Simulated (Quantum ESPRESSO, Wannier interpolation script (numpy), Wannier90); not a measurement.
# Ti: spin Hall conductivity from Wannier functions, part 2 of 3

Aim: the intrinsic spin Hall conductivity of Ti and its change with filling.

Quantum ESPRESSO and Wannier90; PBE, plane waves, spinors with spin–orbit coupling; Wannier interpolation.

So far. Step 2 (SCF on spinors): The run, held to time reversal, converged; its Fermi energy lies at 13.18 eV on this program's zero.

**7. Check of the interpolation**

Level of this step: PBE plane-wave DFT on spinors with spin-orbit coupling, PseudoDojo norm-conserving fully relativistic potentials; Wannier interpolation (Wannier90).

Before any sum the model is held against the path.

w.win

```
(the same file with)
geninterp = true
```

Command:

```
$ OMP_NUM_THREADS=1 postw90.x w > geninterp.out
```

The program printed:

```text
[excerpt: banners, tables of k-points and intermediate centres left out]
                                    SYSTEM
                                    ------
                              Lattice Vectors (Ang)
                    a_1     2.950000   0.000000   0.000000
                    a_2    -1.475000   2.554775   0.000000
                    a_3     0.000000   0.000000   4.680000
                   Unit Cell Volume:      35.27122  (Ang^3)
                        Reciprocal-Space Vectors (Ang^-1)
                    b_1     2.129893   1.229694  -0.000000
                    b_2     0.000000   2.459389   0.000000
                    b_3     0.000000  -0.000000   1.342561
 *----------------------------------------------------------------------------*
 |   Site       Fractional Coordinate          Cartesian Coordinate (Ang)     |
 +----------------------------------------------------------------------------+
 | ti   1   0.33333   0.66667   0.25000   |   -0.00000   1.70318   1.17000    |
 | ti   2   0.66667   0.33333   0.75000   |    1.47500   0.85159   3.51000    |
 *----------------------------------------------------------------------------*
 *-------------------------------- POSTW90 -----------------------------------*
 |  Number of Wannier Functions               :                36             |
 |  Number of electrons per state             :                 1             |
 |  Scissor shift applied to conduction bands :             0.000             |
 |  Number of valence bands                   :       not defined             |
 |  Fermi energy (eV)                         :             0.000             |
 |  Output verbosity (1=low, 5=high)          :                 1             |
 |  Timing Level (1=low, 5=high)              :                 1             |
[... cut ...]
 *----------------------------------------------------------------------------*
 *----------------------------------------------------------------------------*
 *------------------------Generic Band Interpolation--------------------------*
 |  Compute Properties at given k-points      :                 T             |
 |  Calculate band gradients                  :                 F             |
 |  Write data into a single file             :                 T             |
 *----------------------------------------------------------------------------*
 *---------------------------------- K-MESH ----------------------------------*
 +----------------------------------------------------------------------------+
 |                    Distance to Nearest-Neighbour Shells                    |
 |                    ------------------------------------                    |
 |          Shell             Distance (Ang^-1)          Multiplicity         |
 |          -----             -----------------          ------------         |
 +----------------------------------------------------------------------------+
 | The b-vectors are chosen automatically                                     |
 | The following shells are used:                       1,  2                 |
 +----------------------------------------------------------------------------+
 |                        Shell   # Nearest-Neighbours                        |
 |                        -----   --------------------                        |
 |                          1               2                                 |
 |                          2               6                                 |
 +----------------------------------------------------------------------------+
 | Completeness relation is fully satisfied [Eq. (B1), PRB 56, 12847 (1997)]  |
 +----------------------------------------------------------------------------+
 |                  b_k Vectors (Ang^-1) and Weights (Ang^2)                  |
 |                  ----------------------------------------                  |
 |            No.         b_k(x)      b_k(y)      b_k(z)        w_b           |
 |            ---        --------------------------------     --------        |
 +----------------------------------------------------------------------------+
 |                           b_k Directions (Ang^-1)                          |
 |                           -----------------------                          |
 |            No.           x           y           z                         |
 |            ---        --------------------------------                     |
 +----------------------------------------------------------------------------+
 Reading restart information from file w.chk :
 written on   at 21:51:59 ... done
 *---------------------------------------------------------------------------*
 |                      Generic Band Interpolation routines                  |
 *---------------------------------------------------------------------------*
 |                                All done.                                  |
 *---------------------------------------------------------------------------*
 *===========================================================================*
 *===========================================================================*
 All done: postw90 exiting
```

Wannier model against the run's bands. Electronic bands along the path, in eV, zero at the Fermi level; # counts the bands kept:

```
  point     #5     #6     #7     #8    #9   #10   #11   #12
      Γ   0.69   0.69   0.75   0.75  0.79  0.79  0.86  0.86
halfway  -0.93  -0.93  -0.42  -0.42  0.69  0.69  0.96  0.96
      M  -1.82  -1.82  -0.70  -0.70  0.48  0.48  0.59  0.59
halfway  -1.73  -1.73  -0.93  -0.93  0.29  0.29  0.48  0.48
      K  -1.38  -1.38  -1.33  -1.33  0.21  0.21  0.23  0.23
halfway  -1.11  -1.11  -0.76  -0.76  0.53  0.53  0.71  0.71
      Γ   0.69   0.69   0.75   0.75  0.79  0.79  0.86  0.86
halfway   0.20   0.20   0.60   0.60  0.61  0.61  0.64  0.64
      A   0.03   0.03   0.03   0.03  0.66  0.66  0.66  0.66
halfway  -0.53  -0.53  -0.53  -0.53  0.40  0.40  0.40  0.40
      L  -0.80  -0.80  -0.80  -0.80  1.30  1.30  1.30  1.30
```

The same for DFT:

```
point     #5     #6     #7     #8    #9   #10   #11   #12
    Γ   0.69   0.69   0.75   0.75  0.79  0.79  0.86  0.86
    M  -1.82  -1.82  -0.65  -0.65  0.48  0.48  0.60  0.60
    K  -1.37  -1.37  -1.29  -1.29  0.21  0.21  0.22  0.22
    Γ   0.69   0.69   0.75   0.75  0.79  0.79  0.86  0.86
    A   0.07   0.07   0.07   0.07  0.67  0.67  0.67  0.67
    L  -0.81  -0.81  -0.81  -0.81  1.27  1.27  1.27  1.27
```

Read from the output:

* miss along the path near the Fermi energy, r.m.s.: 0.0165 eV
* miss along the path near the Fermi energy, largest: 0.1201 eV

**8. Berry-phase sums**

Now the model is summed over the zone. Several meshes show the convergence; the finer ones use the symmetry of the state to skip equivalent points.

A script takes Wannier90's subspace and gauge as they are, with no iterations of its own, and reads the exact spin matrices. Pairs of states closer than 0.02 eV are damped in the spin and orbital sums (the key broadening serves the optics alone). Meshes are rounded to multiples of the Wannier mesh, and the results are averaged over the point group, which imposes its zeros and equalities. 

berry.in

```
seed = w
model = wannier90
reduce_mesh = true
fermi_energy = 13.17951
temperature = 300
threads = 4
electrons = 8
meshes = 30 30 18  65 65 39  95 95 57
outer_window = 6.82 50.72
frozen_window = 6.82 16.18
broadening = 0.05
```

Command:

```
$ python berry.py berry.in
```

The program printed:

```text
Wannier interpolation of Berry-phase quantities

 bands 74, functions 36, k-points 75 (5 5 3), neighbours 8
 states in the outer window: 64 to 72; frozen: 14 to 20
 subspace: Omega_I = 29.6505 A^2 [...]; least singular value of the projections 1.41e-01; [...]; share on the trial orbitals 0.9935
 total spread 51.0142 A^2
   n      centre (A)                     spread (A^2)
   1    0.0000    1.7032    1.1700     2.1262
   2    0.0000    1.7032    1.1700     2.1262
   3    0.0000    1.7032    1.1700     2.2639
   4    0.0000    1.7032    1.1700     2.2639
   5    0.0000    1.7179    1.1700     2.1712
   6    0.0000    1.7179    1.1700     2.1712
[...]
sums are averaged over 48 operations of the point group (24 with time reversal)
 Fermi level of the model for 8 electrons at 300 K: 13.1913 eV (+12 meV from the typed one)
 model ready after 8 s

 anomalous Hall conductivity at the Fermi level (S/cm)
   mesh            T = 0: yz          zx          xy    |  T: yz          zx          xy       seconds   points summed
   30   30   18          0.0         0.0         0.0  |         0.0         0.0         0.0      13.1     16200
   65   65   39          0.0         0.0         0.0  |         0.0         0.0         0.0       9.1     11025
   95   95   57          0.0         0.0         0.0  |         0.0         0.0         0.0      25.1     30000
 mesh 30 30 18: spin Hall z:xy x:yz y:zx     -31.8     -20.2     -15.2; orbital    3166.4    4644.5    3672.3; Nernst   0.000   0.000   0.000
 mesh 65 65 39: spin Hall z:xy x:yz y:zx     -31.7     -19.6     -15.2; orbital    3166.4    4644.0    3662.0; Nernst   0.000   0.000   0.000
 mesh 95 95 57: spin Hall z:xy x:yz y:zx     -31.9     -19.7     -15.3; orbital    3166.2    4644.1    3665.3; Nernst   0.000   0.000   0.000
 largest part removed by the averaging on the shifted mesh 30 30 18 (noise of model and mesh): ahc 0, shc 0, ohc 7

 at the Fermi level, T = 300 K: states below 8.000, density of states 1.924 /eV a cell
[...]
plasma energies xx yy zz (eV):    3.741    3.741    3.830
[...]
spin Hall conductivity ((hbar/e) S/cm); rows current, columns field
   x         0.0        0.0        0.0
             0.0        0.0      -19.7
             0.0       15.3        0.0
   y         0.0        0.0       19.7
             0.0        0.0        0.0
           -15.3        0.0        0.0
   z         0.0      -31.9        0.0
            31.9        0.0        0.0
             0.0        0.0        0.0
 orbital (atom-centred) Hall conductivity ((hbar/e) S/cm); rows current, columns field
   x         0.0        0.0        0.0
             0.0        0.0     4644.1
             0.0    -3665.3        0.0
   y         0.0        0.0    -4644.1
             0.0        0.0        0.0
          3665.3        0.0        0.0
   z         0.0     3166.2        0.0
         -3166.2        0.0        0.0
             0.0        0.0        0.0
[...]
done after 56 s
```

The job ended after 56 s (4 threads; peak memory 0.45 GiB).

The model follows the run's bands within 1.5 eV of the Fermi energy to 16 meV r.m.s. and 120 meV at worst, inside the 50 and 400 meV that were set as limits.

On the meshes from coarse to fine the spin Hall component z:xy at 300 K reads -32, -32 and -32 (hbar/e) S/cm. The last step changes it by under 1 %, so at the Fermi energy the sum has settled for this model.

T = 300 K, mesh [95, 95, 57]. Spin Hall conductivity against shift of the Fermi energy, zero at the neutral filling; values in (hbar/e) S/cm:

```
shift of the Fermi energy (eV)   z:xy   x:yz   y:zx
                         -1.50    116   57.1     57
                         -1.35    165   79.7     79
                         -1.20    103   41.5   41.8
                         -1.05   11.8   93.7   93.6
                         -0.95  -13.9   26.1   25.8
                         -0.80    4.3    7.5    6.5
                         -0.65   18.4   -0.3   -1.1
                         -0.50     -2   -4.1   -4.2
                         -0.35  -12.1   -4.6   -4.7
                         -0.20   -103  -10.4  -10.8
                         -0.05  -71.1  -16.9  -14.8
                          0.00  -31.9  -19.7  -15.3
                          0.05   27.9  -23.7  -15.7
                          0.20    121  -39.6  -30.5
                          0.35     -5  -66.5    -65
                          0.50  -93.2   -113   -117
                          0.65   -423   -312   -324
                          0.80   -137   -389   -397
                          0.95  -88.1   -202   -226
                          1.05  -46.7  -97.1   -126
                          1.20   -199   -150   -169
                          1.35   -104   -264   -259
                          1.50  -58.2   -145   -178
```

Lorentzian half width 0.05 eV; sound only where both levels lie in the frozen window. Interband conductivity against photon energy:

```
photon energy (eV)  Re xx = Re yy (S/cm)  Re zz (S/cm)
            0.0000                   731           826
            0.2500                  1151          1714
            0.5000                  1764          6904
            0.7500                  4264          7173
            1.0000                  5543          5293
            1.2500                  5786          7732
            1.5000                  7161         12003
            1.7500                  9049          5975
            2.0000                  8222          5268
            2.2500                  8120          5745
            2.5000                  6693          5864
            2.7500                  6205          6206
            3.0000                  6352          7801
            3.2500                  7293          8187
            3.5000                  7458          7822
            3.7500                  7588          7309
            4.0000                  8310          7501
            4.2500                  5847          5602
            4.5000                  3750          4322
            4.7500                  2793          3220
            5.0000                  2221          2619
            5.2500                  1920          2147
            5.5000                  1772          2056
            5.7500                  1711          2134
            6.0000                  1945          2425
```

[end of part 2 of 3]

[Logs and program files are shortened in this print: banners, set-up blocks, solver, clock and traceback lines can be left out without a mark of their own.]

[Logs are printed without paths, hosts, clocks, repeated set-up lines and the standing remarks that a program may print on its own settings, such as how far it seeks lower states.]

[Hosts, paths, dates, database ids (printed as entryN), source tags and the programs' standing remarks are cut or masked in the printed files.]

[Where a cell is said to come from a database of computed structures, the database is the Materials Project.]

[Lattice constants of own cells that a recipe calls measured were typed without a cited source.]

[This study's Quantum ESPRESSO runs used version 7.5.]
